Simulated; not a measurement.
**V_Li (0) in a 81-atom cell of Li2O (Fm-3m)**

Wanted: the geometry of V_Li at charge 0 in Li2O (Fm-3m), and the states that it brings. We take a cell of 81 host atoms with 1 Li taken out.

Program: an electronic-structure code. Level of theory: plane-wave PAW DFT, PBEsol and r2SCAN; relaxation and single points of a defect supercell. Results are calculated unless marked as measured.

This is a report of a sequence of runs, with most program output left out.

**1. The starting structure**

The cell holds 80 atoms: 53 Li and 27 O. Cell: a = 9.712 Å, b = 9.712 Å, c = 9.712 Å, α = 60.0°, β = 60.0°, γ = 60.0°. It derives from Li2O (space group Fm-3m). Nearest the centre at fractional (0.250, 0.583, 0.583): O26 at 1.98 Å, O44 at 1.98 Å, O50 at 1.98 Å, O53 at 1.98 Å, Li40 at 2.29 Å, Li16 at 2.29 Å, Li22 at 2.29 Å, Li25 at 2.29 Å.

Known beforehand: the electronic dielectric constant, 2.94, and the static one, 7.44, from a response run on this crystal (DFPT, PBEsol) at that run's own cell.

The cell's shortest repeat is 9.7 Å.

The total moment is held at 1 μB.

**2. Relaxing the atoms, PBEsol**

Each atom starts 0.05 Å or so off its site in a random direction: a symmetric start keeps its symmetry, and would miss off-centre moves and Jahn–Teller distortions. Forces are taken at one point at (¼, ¼, ¼). The electron count is odd, so at least one spin is unpaired; this run locks the moment at 1 μB.

Contents of q0_M1.relax/input.yaml:

```yaml
crystal:
  lattice:
    - [0.0, 6.86718926, 6.86718926]
    - [6.86718926, 0.0, 6.86718926]
    - [6.86718926, 6.86718926, 0.0]
  atoms:
    - { symbol: Li, position: [0.25, 0.25, 0.25] }
    - { symbol: Li, position: [0.08333333, 0.08333333, 0.08333333] }
    - { symbol: O, position: [0.0, 0.0, 0.0] }
    - { symbol: Li, position: [0.25, 0.25, 0.58333333] }
    - { symbol: Li, position: [0.08333333, 0.08333333, 0.41666667] }
    - { symbol: O, position: [0.0, 0.0, 0.33333333] }
    - { symbol: Li, position: [0.25, 0.25, 0.91666667] }
    - { symbol: Li, position: [0.08333333, 0.08333333, 0.75] }
    - { symbol: O, position: [0.0, 0.0, 0.66666667] }
    - { symbol: Li, position: [0.25, 0.58333333, 0.25] }
    - { symbol: Li, position: [0.08333333, 0.41666667, 0.08333333] }
    - { symbol: O, position: [0.0, 0.33333333, 0.0] }
    - { symbol: Li, position: [0.08333333, 0.41666667, 0.41666667] }
    - { symbol: O, position: [0.0, 0.33333333, 0.33333333] }
    - { symbol: Li, position: [0.25, 0.58333333, 0.91666667] }
    - { symbol: Li, position: [0.08333333, 0.41666667, 0.75] }
    - { symbol: O, position: [0.0, 0.33333333, 0.66666667] }
    - { symbol: Li, position: [0.25, 0.91666667, 0.25] }
    - { symbol: Li, position: [0.08333333, 0.75, 0.08333333] }
    - { symbol: O, position: [0.0, 0.66666667, 0.0] }
    - { symbol: Li, position: [0.25, 0.91666667, 0.58333333] }
    - { symbol: Li, position: [0.08333333, 0.75, 0.41666667] }
    - { symbol: O, position: [0.0, 0.66666667, 0.33333333] }
    - { symbol: Li, position: [0.25, 0.91666667, 0.91666667] }
    - { symbol: Li, position: [0.08333333, 0.75, 0.75] }
    - { symbol: O, position: [0.0, 0.66666667, 0.66666667] }
    - { symbol: Li, position: [0.58333333, 0.25, 0.25] }
    - { symbol: Li, position: [0.41666667, 0.08333333, 0.08333333] }
    - { symbol: O, position: [0.33333333, 0.0, 0.0] }
    - { symbol: Li, position: [0.58333333, 0.25, 0.58333333] }
    - { symbol: Li, position: [0.41666667, 0.08333333, 0.41666667] }
    - { symbol: O, position: [0.33333333, 0.0, 0.33333333] }
    - { symbol: Li, position: [0.58333333, 0.25, 0.91666667] }
    - { symbol: Li, position: [0.41666667, 0.08333333, 0.75] }
    - { symbol: O, position: [0.33333333, 0.0, 0.66666667] }
    - { symbol: Li, position: [0.58333333, 0.58333333, 0.25] }
    - { symbol: Li, position: [0.41666667, 0.41666667, 0.08333333] }
    - { symbol: O, position: [0.33333333, 0.33333333, 0.0] }
    - { symbol: Li, position: [0.58333333, 0.58333333, 0.58333333] }
    - { symbol: Li, position: [0.41666667, 0.41666667, 0.41666667] }
    - { symbol: O, position: [0.33333333, 0.33333333, 0.33333333] }
    - { symbol: Li, position: [0.58333333, 0.58333333, 0.91666667] }
    - { symbol: Li, position: [0.41666667, 0.41666667, 0.75] }
    - { symbol: O, position: [0.33333333, 0.33333333, 0.66666667] }
    - { symbol: Li, position: [0.58333333, 0.91666667, 0.25] }
    - { symbol: Li, position: [0.41666667, 0.75, 0.08333333] }
    - { symbol: O, position: [0.33333333, 0.66666667, 0.0] }
    - { symbol: Li, position: [0.58333333, 0.91666667, 0.58333333] }
    - { symbol: Li, position: [0.41666667, 0.75, 0.41666667] }
    - { symbol: O, position: [0.33333333, 0.66666667, 0.33333333] }
    - { symbol: Li, position: [0.58333333, 0.91666667, 0.91666667] }
    - { symbol: Li, position: [0.41666667, 0.75, 0.75] }
    - { symbol: O, position: [0.33333333, 0.66666667, 0.66666667] }
    - { symbol: Li, position: [0.91666667, 0.25, 0.25] }
    - { symbol: Li, position: [0.75, 0.08333333, 0.08333333] }
    - { symbol: O, position: [0.66666667, 0.0, 0.0] }
    - { symbol: Li, position: [0.91666667, 0.25, 0.58333333] }
    - { symbol: Li, position: [0.75, 0.08333333, 0.41666667] }
    - { symbol: O, position: [0.66666667, 0.0, 0.33333333] }
    - { symbol: Li, position: [0.91666667, 0.25, 0.91666667] }
    - { symbol: Li, position: [0.75, 0.08333333, 0.75] }
    - { symbol: O, position: [0.66666667, 0.0, 0.66666667] }
    - { symbol: Li, position: [0.91666667, 0.58333333, 0.25] }
    - { symbol: Li, position: [0.75, 0.41666667, 0.08333333] }
    - { symbol: O, position: [0.66666667, 0.33333333, 0.0] }
    - { symbol: Li, position: [0.91666667, 0.58333333, 0.58333333] }
    - { symbol: Li, position: [0.75, 0.41666667, 0.41666667] }
    - { symbol: O, position: [0.66666667, 0.33333333, 0.33333333] }
    - { symbol: Li, position: [0.91666667, 0.58333333, 0.91666667] }
    - { symbol: Li, position: [0.75, 0.41666667, 0.75] }
    - { symbol: O, position: [0.66666667, 0.33333333, 0.66666667] }
    - { symbol: Li, position: [0.91666667, 0.91666667, 0.25] }
    - { symbol: Li, position: [0.75, 0.75, 0.08333333] }
    - { symbol: O, position: [0.66666667, 0.66666667, 0.0] }
    - { symbol: Li, position: [0.91666667, 0.91666667, 0.58333333] }
    - { symbol: Li, position: [0.75, 0.75, 0.41666667] }
    - { symbol: O, position: [0.66666667, 0.66666667, 0.33333333] }
    - { symbol: Li, position: [0.91666667, 0.91666667, 0.91666667] }
    - { symbol: Li, position: [0.75, 0.75, 0.75] }
    - { symbol: O, position: [0.66666667, 0.66666667, 0.66666667] }
  host:
    repeats: [3, 3, 3]
    atoms:
      - { symbol: Li, position: [0.75, 0.75, 0.75] }
      - { symbol: Li, position: [0.25, 0.25, 0.25] }
      - { symbol: O, position: [0.0, 0.0, 0.0] }
basis:
  ecutwfc: 420
  xc_grid: 2
hamiltonian:
  xc: pbesol
  pseudopotentials: { kind: paw, paw: { folder: soft_1 }, xc_functional: pbe }
kpoints:
  mp_grid: { grid: [1, 1, 1], shift: [0.25, 0.25, 0.25] }
magnetization:
  spin_polarized: true
  initial_magnetization: 1
  spin_locking: { lock_magnetization: hard }
scf:
  occupations: { method: fixed }
  max_iter: 100
output:
  forces: true
  charged_corrections:
    epsilon: 2.94
    static_epsilon: 7.44
    defect_position: [0.25, 0.583333, 0.583333]
relax:
  f_tol: 0.02
  max_steps: 80
  random_displacement: { amplitude: 0.05, seed: 1683 }
checkpoint:
  write: "../q0_M1.relax.run"
  compress: false
  write_wavefunctions: true
  write_every: 100000
```

Command:

```
$ dft run input.yaml --threads 4 --pin off --max-ram 7536MiB --backend cpu --events-out ev --progress --plain --runs-dir out
```

Wall time 2.6 min (4 threads of Intel Xeon 6975P-C (Granite Rapids), shared host); peak memory 2.1 GiB.

The steps of the relaxation:

```csv
step,energy less that of the first step (eV),largest force component (eV/Å)
1,0.0000,1.0272
2,-0.8784,0.6252
3,-1.5255,0.1005
4,-1.5391,0.0349
5,-1.5399,0.0296
6,-1.5411,0.0023
```

The atoms that moved most (Å, from the sites as typed, ahead of the random displacement, the mean shift of all atoms taken out):

```csv
atom,dx,dy,dz,length
Li22,-0.004,0.245,-0.003,0.245
Li25,-0.234,0.004,-0.003,0.234
Li49,-0.004,0.004,-0.231,0.232
Li43,-0.001,-0.219,0.000,0.219
Li16,-0.001,0.001,0.208,0.208
Li40,0.202,0.001,-0.001,0.202
O26,0.070,-0.070,-0.071,0.123
O53,0.071,0.070,0.071,0.123
```

The largest force component ends at 0.0023 eV/Å, within the tolerance of 0.02 eV/Å. The energy fell by 1.54 eV, counted from the randomly displaced start.

Neighbours of the ideal centre at the end:

```csv
atom,distance (Å)
Li22,2.049
Li25,2.055
Li49,2.055
Li43,2.065
Li16,2.083
Li40,2.088
O53,2.101
O44,2.101
O50,2.107
O26,2.109
```

**3. Single point on the relaxed structure**

The relaxed structure is kept and the sampling changed to a 2×2×2 shifted mesh. This run also reports how far each state near the gap is spread, and the spin density at the nuclei.

The sampling is now a 2×2×2 shifted mesh.

Contents of q0_M1.point/input.yaml:

```yaml
crystal:
  checkpoint: "../q0_M1.relax.run"
  host: checkpoint
basis:
  ecutwfc: 420
  xc_grid: 2
hamiltonian:
  xc: pbesol
  pseudopotentials: { kind: paw, paw: { folder: soft_1 }, xc_functional: pbe }
kpoints:
  mp_grid: { grid: [2, 2, 2], shift: [0.5, 0.5, 0.5] }
magnetization:
  spin_polarized: true
  initial_magnetization: 1
  spin_locking: { lock_magnetization: hard }
scf:
  occupations: { method: fermi_dirac, width: 0.01 }
  max_iter: 100
output:
  forces: true
  eigenvalues: true
  charged_corrections:
    epsilon: 2.94
    static_epsilon: 7.44
    defect_position: [0.25, 0.583333, 0.583333]
  eigenstates: { localisation: true }
  populations: true
  efg: {}
checkpoint:
  read: "../q0_M1.relax.run"
  write: "../q0_M1.point.run"
  compress: false
  write_wavefunctions: false
  write_every: 100000
```

It took 1.7 min on 4 threads; peak memory 3.4 GiB.

Under PBEsol at a 2×2×2 shifted mesh the largest force component on this structure is 0.06 eV/Å.

States next to the filling edge at the first k-point, on the run's own zero (eigenstates.tsv). The participation number counts the atoms that a state is spread over, of 80; bands count from 0.

```csv
spin,band,energy (eV),occupation,participation,largest share on,share
down,153,2.539,1.00,21.7,O53,0.12
down,154,2.543,1.00,24.1,O26,0.09
down,155,2.550,1.00,22.6,O44,0.11
down,156,2.620,1.00,21.2,O53,0.15
down,157,2.627,1.00,26.3,O26,0.09
down,158,2.646,1.00,25.6,O44,0.11
down,159,2.815,0.00,32.2,O26,0.06
down,160,2.833,0.00,30.6,O44,0.07
down,161,8.377,0.00,77.1,Li25,0.02
down,162,8.456,0.00,73.5,Li54,0.02
down,163,8.520,0.00,74.3,Li25,0.02
up,155,2.505,1.00,20.1,O53,0.14
up,156,2.558,1.00,29.0,O26,0.08
up,157,2.566,1.00,29.5,O44,0.09
up,158,2.584,1.00,25.6,O53,0.12
up,159,2.748,1.00,33.5,O26,0.04
up,160,2.756,1.00,33.2,O44,0.05
up,161,8.374,0.00,77.0,Li25,0.02
up,162,8.457,0.00,73.5,Li54,0.02
up,163,8.521,0.00,74.3,Li63,0.02
up,164,8.523,0.00,74.2,Li43,0.02
up,165,8.969,0.00,71.4,Li22,0.03
```

Valence electrons by atom (Löwdin), nearest atoms first, with the excess over far atoms of the same element, which can also hold differences between inequivalent host sites (the log counts sites from 0):

```csv
atom,distance from the centre (Å),electrons,excess
Li22,2.05,2.277,-0.005
Li25,2.06,2.278,-0.004
Li49,2.06,2.278,-0.004
Li43,2.07,2.278,-0.004
Li16,2.08,2.278,-0.004
Li40,2.09,2.278,-0.004
O53,2.10,7.258,0.001
O44,2.10,7.246,-0.011
```

The largest moments in the atoms' spheres: O44 0.06, O50 0.05, O26 0.05, O53 0.05, O29 0.04, O62 0.04 μB.

Contact couplings A = (2/3) μ0 ge μB gN μN ρs / (2S h), for each element's most abundant magnetic isotope:

```csv
atom,isotope,distance from the centre (Å),contact spin density (e/Å³),A (MHz)
O44,17O,2.10,0.0227,-2.0
Li34,7Li,4.01,-0.00789,-2.0
Li40,7Li,2.09,-0.00737,-1.9
Li16,7Li,2.08,-0.00726,-1.9
Li46,7Li,4.00,-0.00702,-1.8
Li79,7Li,4.00,-0.00688,-1.8
O50,17O,2.11,0.0193,-1.7
O26,17O,2.11,0.0188,-1.7
Li22,7Li,2.05,-0.00651,-1.7
Li7,7Li,3.24,-0.00643,-1.7
```

**4. Single point on the relaxed structure, r2SCAN**

r2SCAN on the same structure is run to see how far the result rests on the functional, though not on the errors that semilocal functionals share; the sampling changes too, to one point at (¼, ¼, ¼), so differences hold both changes. This run also reports how far each state near the gap is spread, and the spin density at the nuclei.

The sampling is now one point at (¼, ¼, ¼).

Contents of q0_M1.r2scan/input.yaml:

```yaml
crystal:
  checkpoint: "../q0_M1.relax.run"
  host: checkpoint
basis:
  ecutwfc: 500
  xc_grid: 2
hamiltonian:
  xc: r2scan
  pseudopotentials: { kind: paw, paw: { folder: soft_1 } }
kpoints:
  mp_grid: { grid: [1, 1, 1], shift: [0.25, 0.25, 0.25] }
magnetization:
  spin_polarized: true
  initial_magnetization: 1
  spin_locking: { lock_magnetization: hard }
scf:
  occupations: { method: fermi_dirac, width: 0.01 }
  max_iter: 100
output:
  forces: true
  eigenvalues: true
  charged_corrections:
    epsilon: 2.94
    static_epsilon: 7.44
    defect_position: [0.25, 0.583333, 0.583333]
  eigenstates: { localisation: true }
  populations: true
  efg: {}
  band_densities: [{ bands: [v1, v1] }, { bands: [c1, c1] }]
  write_density: true
  write_potential: true
  volumetric_format: npy
  elf: true
checkpoint:
  write: "../q0_M1.r2scan.run"
  compress: false
  write_wavefunctions: false
  write_every: 100000
```

Run time: 55 s. Hardware: 4 threads; peak memory 2.5 GiB.

Under r2SCAN at one point at (¼, ¼, ¼) the largest force component on this structure is 0.04 eV/Å.

Under r2SCAN at one point at (¼, ¼, ¼), the highest filled state is spin down, spread over 31 of 80 atoms, and the lowest empty one, 0.06 eV above it, is spin down, spread over 30 of 80 atoms.

The largest moments in the atoms' spheres: O44 0.08, O50 0.06, O26 0.05, O53 0.05, O29 0.04, O62 0.04 μB.

Contact couplings A = (2/3) μ0 ge μB gN μN ρs / (2S h), for each element's most abundant magnetic isotope:

```csv
atom,isotope,distance from the centre (Å),contact spin density (e/Å³),A (MHz)
O44,17O,2.10,0.0815,-7.3
O50,17O,2.11,0.0598,-5.4
O26,17O,2.11,0.0561,-5.0
O29,17O,4.99,0.0478,-4.3
O53,17O,2.10,0.0474,-4.3
```

Spin density in the ac plane at fractional y = 0.583, through the centre, with atoms of Li within 0.45 Å of it.

Ten even steps from '_' (-0.05 × 1e-2 e/Å³) to '@' (2.63 × 1e-2 e/Å³), each cell a mean:
```
__....________________________________....____________
______________________________________________________
______________________________________________________
______________________________________________________
__________________..________________________________..
==::____________::==--..__________......__________..--
@@**::__________::**%%--__________..====..__________==
**##--____________--**==..__________::==::__________..
..::..______________....______________....____________
______________________________________________________
______________________________________________________
______________________________________________________
______________________________________________________
::..____________::::..____________..::..____________..
++==..__________--####::__________..++==..__________..
--==::__________..**@@++..__________--++--____________
__....____________..----..____________....____________
______________________________________________________
______________________________________________________
______________________________________________________
______________________________________________________
::..____________..::..____________..::..____________..
**++..__________..++==..__________..++==..__________::
--++::____________::==::____________::==::____________
```
Columns run along a (9.7 Å), rows up along c (9.7 Å). Atoms in or near the plane, at fractional coordinates: Li at (0.25, 0.25), Li at (0.25, 0.92), Li at (0.58, 0.25), Li at (0.58, 0.58), Li at (0.58, 0.92), Li at (0.92, 0.25), Li at (0.91, 0.58), Li at (0.91, 0.92).

From the caveats of place-levels on the PBEsol run of this state at a 2×2×2 shifted mesh, each cut to its opening words:

- charge 0 (1 μB): its displacements don't fall off away from the defect: farther atoms stand 0.017 Å off the host's places
- charge 0 (1 μB): its moments are held at its close (magnetization.spin_locking), by a field of 0.002 eV a Bohr magneton, and its energy and levels are of the state that this [...]

**5. What came out**

```yaml
charge: 0
total_moment: 1.00 μB, locked in the input
energy_gained_in_the_first_finished_relaxation_of_this_state_as_set_up: 1.54 eV, from the randomly displaced start
largest_displacement_from_the_ideal_sites_pbesol: 0.24 Å
atoms_nearest_to_the_centre_pbesol: Li 2.05, Li 2.06, Li 2.06, Li 2.07, Li 2.08, Li 2.09, O 2.10, O 2.10, O 2.11, O 2.11 Å
states_at_the_filling_edge_pbesol_2x2x2_shifted_mesh: filled in part
largest_moment_in_an_atom_s_sphere_pbesol_2x2x2_shifted_mesh: 0.06 μB on O44
highest_filled_state_at_the_first_k_point_r2scan_one_point_at: spin down, spread over 31 of 80 atoms
lowest_empty_state_at_the_first_k_point_r2scan_one_point_at: 0.06 eV above it, spin down, spread over 30 of 80 atoms
largest_moment_in_an_atom_s_sphere_r2scan_one_point_at: 0.08 μB on O44
```

In words: At charge 0 the cell relaxes by 1.54 eV from its start (a figure that depends in part on that start) in its first finished relaxation; after the last one (PBEsol) atoms stand up to 0.24 Å from the ideal sites; at the first k-point (r2SCAN, one point at (¼, ¼, ¼)) the highest filled state is spread over 31 of 80 atoms and the lowest empty one lies 0.06 eV above it. place-levels (PBEsol) holds charge 0 at 1 μB, and puts (+1/0) at 0.00 eV (with band filling) and (0/−1) at 0.26 eV above the valence top, with a gap of 4.88 eV. The energy fell by 1.541 eV from the randomly displaced start; against the sites as typed, Li22 ends farthest off, by 0.24 Å, once the mean shift is taken out. Under PBEsol at a 2×2×2 shifted mesh, some levels at the filling edge are filled in part, under a smearing of 0.01 eV. Under PBEsol the spin or a carrier reads as spread out; as far as it is, those hyperfine couplings shrink as the cell grows and aren't those of a centre alone. Under r2SCAN the spin or a carrier reads as spread out; as far as it is, those hyperfine couplings shrink as the cell grows and aren't those of a centre alone. What this leaves open (PBEsol results): PBEsol makes the gap too small and tends to spread out bound carriers.

[Logs are printed without paths, hosts, clocks, repeated set-up lines and the standing remarks that a program may print on its own settings, such as how far it seeks lower states.]

[Hosts, paths, dates, database ids (printed as entryN), source tags and the programs' standing remarks are cut or masked in the printed files.]

[A defect's name tells the site on which it was built; relaxed atoms can leave that site.]

[For some hosts the program warned that the k-mesh of the response run may be too coarse for force constants and the static dielectric constant; such warnings are not shown here.]
